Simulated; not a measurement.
# The vacancy V_O in Al2O3 (R-3c) at charge +1

How does the lattice of Al2O3 (R-3c) respond to V_O at charge +1, and which states lie at the filling edge? The model is a cell of 80 host atoms with 1 O taken out.

Method: plane-wave PAW DFT, PBEsol; relaxation and single points of a defect supercell at fixed charge in a uniform background.

**1. Set-up**

The cell holds 79 atoms: 32 Al and 47 O. Cell: a = 10.280 Å, b = 10.280 Å, c = 10.280 Å, α = 55.3°, β = 55.3°, γ = 55.3°. It derives from Al2O3 (space group R-3c). Nearest the centre at fractional (0.625, 0.278, 0.472): Al41 at 1.86 Å, Al2 at 1.86 Å, Al53 at 1.97 Å, Al52 at 1.97 Å, O16 at 2.53 Å, O79 at 2.53 Å, O57 at 2.62 Å, O18 at 2.62 Å. The cell carries charge +1.

As a file:

```xyz
79
Lattice="4.7739 2.7562 8.6765 -4.7739 2.7562 8.6765 0.0000 -5.5124 8.6765" Properties=species:S:1:pos:R:3 pbc="T T T"
Al    0.0000    0.0000    8.4326
Al    0.0000    0.0000   11.0896
Al    0.0000    0.0000    1.9252
Al    0.0000    0.0000    4.5822
O     0.9268   -1.3781    5.4228
O     1.6569    0.1136    7.5920
O    -1.6569   -0.1136    5.4228
O     0.7301    1.4917    5.4228
O    -0.7301   -1.4917    7.5920
O    -0.9268    1.3781    7.5920
Al    0.0000   -2.7562   12.7708
Al    0.0000   -2.7562   15.4279
Al    0.0000   -2.7562    6.2634
Al    0.0000   -2.7562    8.9205
O     0.9268   -4.1343    9.7611
O     1.6569   -2.6426   11.9302
O    -1.6569   -2.8698    9.7611
O     0.7301   -1.2645    9.7611
O    -0.7301   -4.2479   11.9302
O    -0.9268   -1.3781   11.9302
Al   -2.3869    1.3781   12.7708
Al   -2.3869    1.3781   15.4279
Al   -2.3869    1.3781    6.2634
Al   -2.3869    1.3781    8.9205
O    -1.4601    0.0000    9.7611
O    -0.7301    1.4917   11.9302
O    -4.0438    1.2645    9.7611
O    -1.6569    2.8698    9.7611
O    -3.1170   -0.1136   11.9302
O    -3.3137    2.7562   11.9302
Al   -2.3869   -1.3781   17.1091
Al   -2.3869   -1.3781   19.7662
Al   -2.3869   -1.3781   10.6017
Al   -2.3869   -1.3781   13.2588
O    -1.4601   -2.7562   14.0994
O    -0.7301   -1.2645   16.2685
O    -4.0438   -1.4917   14.0994
O    -1.6569    0.1136   14.0994
O    -3.1170   -2.8698   16.2685
O    -3.3137    0.0000   16.2685
Al    2.3869    1.3781   12.7708
Al    2.3869    1.3781   15.4279
Al    2.3869    1.3781    6.2634
Al    2.3869    1.3781    8.9205
O     3.3137    0.0000    9.7611
O     4.0438    1.4917   11.9302
O     0.7301    1.2645    9.7611
O     3.1170    2.8698    9.7611
O     1.4601    2.7562   11.9302
Al    2.3869   -1.3781   17.1091
Al    2.3869   -1.3781   19.7662
Al    2.3869   -1.3781   10.6017
Al    2.3869   -1.3781   13.2588
O     3.3137   -2.7562   14.0994
O     4.0438   -1.2645   16.2685
O     0.7301   -1.4917   14.0994
O     3.1170    0.1136   14.0994
O     1.6569   -2.8698   16.2685
O     1.4601    0.0000   16.2685
Al    0.0000    2.7562   17.1091
Al    0.0000    2.7562   19.7662
Al    0.0000    2.7562   10.6017
Al    0.0000    2.7562   13.2588
O     0.9268    1.3781   14.0994
O     1.6569    2.8698   16.2685
O    -1.6569    2.6426   14.0994
O     0.7301    4.2479   14.0994
O    -0.7301    1.2645   16.2685
O    -0.9268    4.1343   16.2685
Al    0.0000    0.0000   21.4474
Al    0.0000    0.0000   24.1045
Al    0.0000    0.0000   14.9400
Al    0.0000    0.0000   17.5970
O     0.9268   -1.3781   18.4376
O     1.6569    0.1136   20.6068
O    -1.6569   -0.1136   18.4376
O     0.7301    1.4917   18.4376
O    -0.7301   -1.4917   20.6068
O    -0.9268    1.3781   20.6068
```

Known beforehand: the electronic dielectric constant, (3.30, 3.30, 3.26), and the static one, (9.72, 9.72, 11.81), computed on the host (DFPT, PBEsol).

The cell's shortest repeat is 9.5 Å.

The total moment is held at 1 μB.

**2. Geometry, PBEsol**

Random displacements of about 0.05 Å break the site symmetry at the start, so that the relaxation can reach a distorted minimum if there is one. Forces are taken at one point at (¼, ¼, ¼). The cell holds 1 electron fewer than the neutral one, with a uniform background that keeps it neutral on the whole. The electron count is odd, so at least one spin is unpaired; this run locks the moment at 1 μB.

Contents of qp1_M1.relax/input.yaml:

```yaml
crystal:
  lattice:
    - [2.38693371, 1.37809682, 4.33826903]
    - [-2.38693371, 1.37809682, 4.33826903]
    - [0.0, -2.75619364, 4.33826903]
  atoms:
    - { symbol: Al, position: [0.64792089, 0.64792089, 0.64792089] }
    - { symbol: Al, position: [0.85207911, 0.85207911, 0.85207911] }
    - { symbol: Al, position: [0.14792089, 0.14792089, 0.14792089] }
    - { symbol: Al, position: [0.35207911, 0.35207911, 0.35207911] }
    - { symbol: O, position: [0.44414023, 0.05585977, 0.75] }
    - { symbol: O, position: [0.94414023, 0.25, 0.55585977] }
    - { symbol: O, position: [0.05585977, 0.75, 0.44414023] }
    - { symbol: O, position: [0.75, 0.44414023, 0.05585977] }
    - { symbol: O, position: [0.25, 0.55585977, 0.94414023] }
    - { symbol: O, position: [0.55585977, 0.94414023, 0.25] }
  supercell: [2, 2, 2]
  defects: [{ vacancy: 48 }]
total_charge: 1
basis:
  ecutwfc: 420
  xc_grid: 2
hamiltonian:
  xc: pbesol
kpoints:
  mp_grid: { grid: [1, 1, 1], shift: [0.25, 0.25, 0.25] }
magnetization:
  spin_polarized: true
  initial_magnetization: 1
  spin_locking: { lock_magnetization: hard }
scf:
  occupations: { method: fixed }
  max_iter: 80
output:
  forces: true
  charged_corrections: { epsilon: [3.3, 3.3, 3.26], static_epsilon: [9.72, 9.72, 11.81] }
relax:
  f_tol: 0.02
  max_steps: 80
  random_displacement: { amplitude: 0.05, seed: 6127 }
checkpoint:
  write: "../qp1_M1.relax.run"
  compress: false
  write_wavefunctions: true
  write_every: 100000
```

Started as:

```
> dft run input.yaml --threads 8 --pin off --max-ram 22609MiB --backend cpu --events-out ev --progress --plain --runs-dir out
```

Numbers of over 12 decimals in the logs are rounded to 6 here.

Output:

```text
[... repeated set-up lines and file paths are left out, and long positions are rounded to six places ...]
Engine: dft, aarch64-unknown-linux-gnu
Pseudopotentials: kind: paw
Pseudopotential: Al, paw, valence charge 3, recommended cutoff 420 eV (normal), Al.paw
Pseudopotential: O, paw, valence charge 6, recommended cutoff 420 eV (normal), O.paw
Functional definition: PBEsol
  exchange = pbesol_x
  correlation = pbesol_c
Crystal: 79 atoms, lattice volume = 684.980 Å³
Basis set: ecut = 420 eV, 13367 PW (Γ), exchange–correlation on 144×144×144 points (8 copies of the dense FFT grid, shifted against one another)
Bands: 268, of which v1, the nominal top of the filled ones, is band 189 counted from 1 (188 counted from 0)
Symmetry: 1 space group operations
k-points: 1
Non-local potential: Al, projectors of the file, l = 0: 2, l = 1: 2, l = 2: 1
Non-local potential: O, projectors of the file, l = 0: 2, l = 1: 2, l = 2: 1
PAW form: soft (Blöchl's): semilocal exchange-correlation on the pseudo side does not see the compensation charge
PAW frozen core: Al, regenerated for the run's functional, and the local potential with it (the file was generated under x = pbe(κ = 0.804, μ = 0.219515), c = pbe(β = 0.066725))
PAW frozen core: O, regenerated for the run's functional, and the local potential with it (the file was generated under x = pbe(κ = 0.804, μ = 0.219515), c = pbe(β = 0.066725))
PAW one-centre angular grid: Al, 110 points (default); XC on 64 Gauss nodes
PAW one-centre angular grid: O, 110 points (default); XC on 64 Gauss nodes
Initial density: superposition of atomic densities (chi_scale 0.1, normalization cell, long waves kept (reshape's long-wave potential 0.18 eV rms))
Starting moments: Σ|m| = 1 μB on 79 of 79 sites
Initial wavefunctions: pseudopotential atomic-orbital guess
Functional: x = pbesol(κ = 0.804, μ = 0.123457), c = pbesol(β = 0.046)
SCF iter   1: F=—  HF=-43302.215415 eV  |F-HF|=—  |Δ(HF+E_count)|=         —  Δρ=6.06e-2 (↑5.95e-2 ↓6.06e-2)  dr2=9.68e1  dr2_m=8.84e-2  M=1.000 μB ∫|m|=1.016 μB  β_m=0.30  ethr=3.10e-3  ⟨swp⟩=5.0  Hψ=1612  notcnv=0  defer=154
preconditioner: auto → Resta (q_TF=auto, 2.470 Å⁻¹)  ε∞=3.3  [insulator: Δε(μ)=3.441 eV  Ē_g=18.193 eV  n_scr=174 (ndim 8)  ℏωp=27.5 eV  f_vac=0.000  ε∞_Penn≈3.3]
spin=Collinear: Resta preconditioning applied to the charge; magnetization (m = ρ↑ − ρ↓) channel mixes plain (no charge-response kernel on spin).
SCF iter   2: F=—  HF=-43279.819853 eV  |F-HF|=—  |Δ(HF+E_count)|=    2.24e1  Δρ=2.92e-2 (↑2.85e-2 ↓2.92e-2)  dr2=2.31e1  dr2_m=4.48e-2  M=1.000 μB ∫|m|=1.014 μB  β_m=0.43  ethr=3.10e-3  ⟨swp⟩=2.0  Hψ=916  notcnv=0  defer=152
SCF iter   3: F=—  HF=-43273.701072 eV  |F-HF|=—  |Δ(HF+E_count)|=    6.12e0  Δρ=1.31e-2 (↑1.29e-2 ↓1.31e-2)  dr2=2.25e0  dr2_m=7.95e-3  M=1.000 μB ∫|m|=1.037 μB  β_m=0.70  ethr=3.10e-3  ⟨swp⟩=2.0  Hψ=801  notcnv=0  defer=151
SCF iter   4: F=—  HF=-43273.299575 eV  |F-HF|=—  |Δ(HF+E_count)|=   4.01e-1  Δρ=1.04e-3 (↑1.04e-3 ↓1.02e-3)  dr2=2.14e-2  dr2_m=6.73e-5  M=1.000 μB ∫|m|=1.039 μB  β_m=0.73  ethr=5.96e-4  ⟨swp⟩=2.0  Hψ=557  notcnv=0  defer=155
SCF iter   5: F=—  HF=-43273.302500 eV  |F-HF|=—  |Δ(HF+E_count)|=   2.92e-3  Δρ=5.03e-4 (↑4.99e-4 ↓5.03e-4)  dr2=4.74e-3  dr2_m=1.09e-5  M=1.000 μB ∫|m|=1.034 μB  β_m=0.70  ethr=5.68e-6  ⟨swp⟩=2.5  Hψ=765  notcnv=0  defer=155
SCF iter   6: F=—  HF=-43273.303234 eV  |F-HF|=—  |Δ(HF+E_count)|=   7.33e-4  Δρ=2.01e-4 (↑2.01e-4 ↓1.97e-4)  dr2=7.86e-4  dr2_m=2.99e-6  M=1.000 μB ∫|m|=1.033 μB  β_m=0.76  ethr=1.26e-6  ⟨swp⟩=2.0  Hψ=818  notcnv=0  defer=155
SCF iter   7: F=—  HF=-43273.303487 eV  |F-HF|=—  |Δ(HF+E_count)|=   2.54e-4  Δρ=5.97e-5 (↑5.97e-5 ↓5.84e-5)  dr2=8.08e-5  dr2_m=2.19e-7  M=1.000 μB ∫|m|=1.032 μB  β_m=0.82  ethr=2.08e-7  ⟨swp⟩=2.0  Hψ=658  notcnv=0  defer=155
SCF iter   8: F=—  HF=-43273.303532 eV  |F-HF|=—  |Δ(HF+E_count)|=   4.51e-5  Δρ=3.82e-5 (↑3.64e-5 ↓3.82e-5)  dr2=2.91e-5  dr2_m=2.19e-8  M=1.000 μB ∫|m|=1.032 μB  β_m=0.68  ethr=2.65e-9  ⟨swp⟩=4.0  Hψ=1518  notcnv=0
SCF iter   9: F=-43273.303529 eV  HF=-43273.303528 eV  |F-HF|=1.72e-7  |Δ(HF+E_count)|=   4.04e-6  Δρ=5.00e-6 (↑5.00e-6 ↓4.73e-6)  dr2=4.11e-7  dr2_m=3.18e-9  M=1.000 μB ∫|m|=1.032 μB  ethr=2.65e-9  ⟨swp⟩=2.0  Hψ=1672  notcnv=0
SCF 1 converged in 9 iterations: F = -43273.303529 eV  dr2 = 4.11e-7
  greatest PAW one-centre occupation: 0.860 electrons in one spin orbital (limit 2), on the O atom at site 78 (counted from 0), in its partial waves of l = 0
relax step   1: F+E_penalty+E_count = -43273.30352853 eV  Δ(F+E_penalty+E_count) = +0.000e0 eV  max|allowed force component| = 2.655e0 eV/Å  Δτ_max = 0.0000 Å  (9 SCF iters, dr2 threshold 1.00e-5 eV, accepted)
[... the SCF cycles and remarks between the steps are left out from here to the last step ...]
relax step   2: F+E_penalty+E_count = -43274.95782098 eV  Δ(F+E_penalty+E_count) = -1.654e0 eV  max|allowed force component| = 1.157e0 eV/Å  Δτ_max = 0.0870 Å  (5 SCF iters, dr2 threshold 1.00e-4 eV, accepted)
relax step   3: F+E_penalty+E_count = -43275.75038800 eV  Δ(F+E_penalty+E_count) = -7.926e-1 eV  max|allowed force component| = 4.582e-2 eV/Å  Δτ_max = 0.0721 Å  (5 SCF iters, dr2 threshold 8.37e-5 eV, accepted)
relax step   4: F+E_penalty+E_count = -43275.75040862 eV  Δ(F+E_penalty+E_count) = -2.062e-5 eV  max|allowed force component| = 4.601e-2 eV/Å  Δτ_max = 0.0000 Å  (5 SCF iters, accepted)
SCF iter   1: F=—  HF=-43275.751894 eV  |F-HF|=—  |Δ(HF+E_count)|=         —  Δρ=1.82e-4 (↑1.79e-4 ↓1.82e-4)  dr2=9.54e-4  dr2_m=2.64e-6  M=1.000 μB ∫|m|=1.028 μB  β_m=0.30  ethr=3.19e-6  ⟨swp⟩=4.0  Hψ=1045  notcnv=0  defer=155
SCF iter   2: F=—  HF=-43275.751727 eV  |F-HF|=—  |Δ(HF+E_count)|=   1.67e-4  Δρ=1.27e-4 (↑1.26e-4 ↓1.27e-4)  dr2=4.64e-4  dr2_m=1.57e-6  M=1.000 μB ∫|m|=1.028 μB  β_m=0.63  ethr=2.53e-7  ⟨swp⟩=1.0  Hψ=552  notcnv=0  defer=155
SCF iter   3: F=—  HF=-43275.751573 eV  |F-HF|=—  |Δ(HF+E_count)|=   1.54e-4  Δρ=2.71e-5 (↑2.68e-5 ↓2.71e-5)  dr2=1.29e-5  dr2_m=5.48e-8  M=1.000 μB ∫|m|=1.028 μB  β_m=0.61  ethr=1.23e-7  ⟨swp⟩=2.0  Hψ=670  notcnv=0  defer=149
SCF iter   4: F=—  HF=-43275.752067 eV  |F-HF|=—  |Δ(HF+E_count)|=   4.94e-4  Δρ=9.82e-6 (↑9.82e-6 ↓9.60e-6)  dr2=1.75e-6  dr2_m=1.13e-8  M=1.000 μB ∫|m|=1.028 μB  β_m=0.77  ethr=3.43e-9  ⟨swp⟩=2.0  Hψ=718  notcnv=0  defer=149
SCF iter   5: F=—  HF=-43275.752067 eV  |F-HF|=—  |Δ(HF+E_count)|=   1.42e-7  Δρ=2.46e-6 (↑2.44e-6 ↓2.46e-6)  dr2=1.25e-7  dr2_m=3.78e-10  M=1.000 μB ∫|m|=1.028 μB  β_m=0.73  ethr=4.65e-10  ⟨swp⟩=2.0  Hψ=646  notcnv=0  defer=149
SCF iter   6: F=-43275.752067 eV  HF=-43275.752067 eV  |F-HF|=7.57e-9  |Δ(HF+E_count)|=   1.62e-8  Δρ=1.02e-6 (↑9.73e-7 ↓1.02e-6)  dr2=1.75e-8  dr2_m=1.63e-10  M=1.000 μB ∫|m|=1.028 μB  ethr=2.65e-11  ⟨swp⟩=3.0  Hψ=1251  notcnv=0
SCF 5 converged in 6 iterations: F = -43275.752067 eV  dr2 = 1.75e-8
relax step   5: F+E_penalty+E_count = -43275.75206670 eV  Δ(F+E_penalty+E_count) = -1.658e-3 eV  max|allowed force component| = 6.170e-3 eV/Å  Δτ_max = 0.0050 Å  (6 SCF iters, accepted)
NSCF: frozen V_eff on 1 k-points
the band table was solved once a step of the walk had ended and its energy, with any forces and stress, was formed, with the checks that follow a solve (2810 applications of the Hamiltonian). They found nothing against the state; [...]
SCF converged after 6 iterations
Stability checked in part: among states of this total moment the steps that led to this state did not find it unstable. No probe was made; neither looks for a lower state of another moment (fixed_total_moment; see scf.lower_state_search)
Magnetization: 1.0000 μB (189.0000 up, 188.0000 down)
Absolute magnetization: 1.0319 μB (∫|ρ↑−ρ↓|, with the PAW one-centre terms)
Spin contamination: 0.0020 ħ² per cell (⟨S²⟩ above its minimum at these occupations)
Per-site moments (μB) at R_I (Å): [(0.000187409, 0.761812), (0.018833, 0.760105), (0.000188226, 0.765747), [... 76 left out ...]
Free energy (F): -43275.752067 eV
Harris-Foulkes:  -43275.752067 eV  (|F-HF|=7.57e-9)
Internal energy: -43275.752067 eV  (E = F + TS)
E sigma→0 (E₀):  -43275.752067 eV
Fermi energy:    9.839225 (↑ 9.839225, ↓ 7.358279) eV
--- Per-component energies (eV) ---
  E_band       = 417.339807
  E_kinetic    = 9229.226251
  E_local      = -15933.714464  (includes V_loc(G=0)·N_el)
  E_nonlocal   = 2561.330691
  E_hartree    = 5909.004498
  E_xc         = -4761.432855
  E_vxc        = -5431.180367  (∫ρ·V_xc dr)
  E_paw        = -21739.834863  (= ΣΔE_a)
  E_vpaw       = -1826.447569  (= ΣTr[D̂ρ^β])
  E_aug_tail   = 0.118523  (compensation charges beyond the density's cutoff)
  E_ewald      = -18542.720828
  E_core_change = 2.270981  (= ΣΔE_core)
  E_smearing   = -0.000000  (= −TS)
  E_closure    = 0.000000  (closes the sum)
  E_deformation_potential = 18.436191  (in the stress; not in F)
  Σ components = -43275.752067   (vs F -43275.752067, Δ=0.00e0)
--- Forces (eV/Å), atoms counted from 1 ---
  atom   1  Al    -0.00127357     0.00017188    -0.00266589
  atom   2  Al     0.00278148     0.00005238     0.00191480
  [... 13 atoms left out ...]
  atom  16  O      0.00253589     0.00296471     0.00099716
  [... 1 atom left out ...]
  atom  18  O      0.00047842     0.00147704     0.00046317
  [... 22 atoms left out ...]
  atom  41  Al     0.00078790     0.00144859     0.00054459
  [... 5 atoms left out ...]
  atom  47  O      0.00066114     0.00233723     0.00045167
  [... 4 atoms left out ...]
  atom  52  Al     0.00101934    -0.00293825    -0.00395075
  atom  53  Al    -0.00105295    -0.00616974     0.00432480
  [... 3 atoms left out ...]
  atom  57  O     -0.00412504     0.00017830    -0.00539685
  [... 6 atoms left out ...]
  atom  64  O      0.00006803     0.00058891    -0.00121094
  [... 14 atoms left out ...]
  atom  79  O     -0.00444457     0.00215650    -0.00037461
  max |Σ_I F_I| component: 2.96e-5 eV/Å
--- Charged-cell corrections in eV (Makov–Payne, q = +1.000 e, ε = [9.720, 9.720, 11.810]) ---
  F (periodic)     = -43275.752067  (uncorrected; the corrections below are reported, never added to it)
  E_corr1          = +0.227441  (monopole, q²α_M/2ε̄L, of the cell on which ε is isotropic)
  F Makov-Payne    = -43275.524626  (F + E_corr1; no measured alignment; for a localised charge, not one spread in a band: unchecked)
  no potential alignment in this run, which stands beside a crystal: run the host's input off dft write-host-input, and read the two finished runs by dft place-levels (neither reads a slab, a wire or a sheet, whose cell leaves a vacuum)
--- Band table (eV) ---
  k-point 0 ↑: bands = ["-11.6011", "-11.0914", "-10.6927", "-10.6434", [... 260 left out ...] "20.2515", "20.3454", "20.4535", "20.4868"]
  k-point 0 ↓: bands = ["-11.5934", "-11.0832", "-10.6837", "-10.6302", [... 260 left out ...] "20.2763", "20.3779", "20.4710", "20.5059"]
--- Relaxed structure (5 steps of the walk, 5 accepted, 0 SCFs on fresh bases) ---
  F+E_penalty+E_count = -43275.75206670 eV   max|allowed force component| = 6.170e-3 eV/Å
  atoms:
    - { symbol: Al, position: [0.322364, 0.323195, 0.322872] }
    - { symbol: Al, position: [0.414013, 0.434019, 0.422670] }
    [... 13 atoms left out ...]
    - { symbol: O, position: [0.475293, 0.128296, 0.770474] }
    [... 1 atom left out ...]
    - { symbol: O, position: [0.376837, 0.222953, 0.527648] }
    [... 22 atoms left out ...]
    - { symbol: Al, position: [0.834658, 0.327872, 0.316582] }
    [... 5 atoms left out ...]
    - { symbol: O, position: [0.527354, 0.375428, 0.224708] }
    [... 4 atoms left out ...]
    - { symbol: Al, position: [0.569667, 0.064145, 0.580260] }
    - { symbol: Al, position: [0.679110, 0.170298, 0.686382] }
    [... 3 atoms left out ...]
    - { symbol: O, position: [0.871949, 0.222900, 0.527627] }
    [... 6 atoms left out ...]
    - { symbol: O, position: [0.721367, 0.525854, 0.375139] }
    [... 14 atoms left out ...]
    - { symbol: O, position: [0.773466, 0.980047, 0.622281] }
```

The job ended after 57 s (8 threads of Arm Neoverse V2, shared host; peak memory 2.3 GiB).

Relaxation path:

| step | energy less that of the first step (eV) | largest force component (eV/Å) |
| --- | --- | --- |
| 1 | 0.0000 | 2.6546 |
| 2 | -1.6543 | 1.1572 |
| 3 | -2.4469 | 0.0458 |
| 4 | -2.4469 | 0.0460 |
| 5 | -2.4485 | 0.0062 |

The atoms that moved most (Å, from the sites as typed, ahead of the random displacement, the mean shift of all atoms taken out):

| atom | dx | dy | dz | length |
| --- | --- | --- | --- | --- |
| Al2 | -0.091 | 0.010 | -0.064 | 0.112 |
| Al41 | 0.037 | 0.084 | 0.063 | 0.111 |
| Al52 | 0.031 | -0.071 | -0.067 | 0.102 |
| Al53 | 0.046 | -0.062 | 0.067 | 0.102 |
| O16 | 0.004 | 0.062 | -0.008 | 0.062 |
| O79 | -0.055 | 0.027 | 0.008 | 0.062 |
| O45 | -0.034 | -0.002 | 0.036 | 0.050 |
| O56 | 0.019 | 0.028 | -0.036 | 0.049 |

The largest force component ends at 0.0062 eV/Å, within the tolerance of 0.02 eV/Å. The energy fell by 2.45 eV, counted from the randomly displaced start.

The atoms nearest to the centre after the run:

| atom | distance (Å) |
| --- | --- |
| Al41 | 1.967 |
| Al2 | 1.976 |
| Al53 | 2.076 |
| Al52 | 2.077 |
| O79 | 2.465 |
| O16 | 2.470 |
| O57 | 2.596 |
| O18 | 2.602 |

[end of part 1 of 2]

[Logs are printed without paths, hosts, clocks, repeated set-up lines and the standing remarks that a program may print on its own settings, such as how far it seeks lower states.]

[Hosts, paths, dates, database ids (printed as entryN), source tags and the programs' standing remarks are cut or masked in the printed files.]

[A defect's name tells the site on which it was built; relaxed atoms can leave that site.]

[For some hosts the program warned that the k-mesh of the response run may be too coarse for force constants and the static dielectric constant; such warnings are not shown here.]
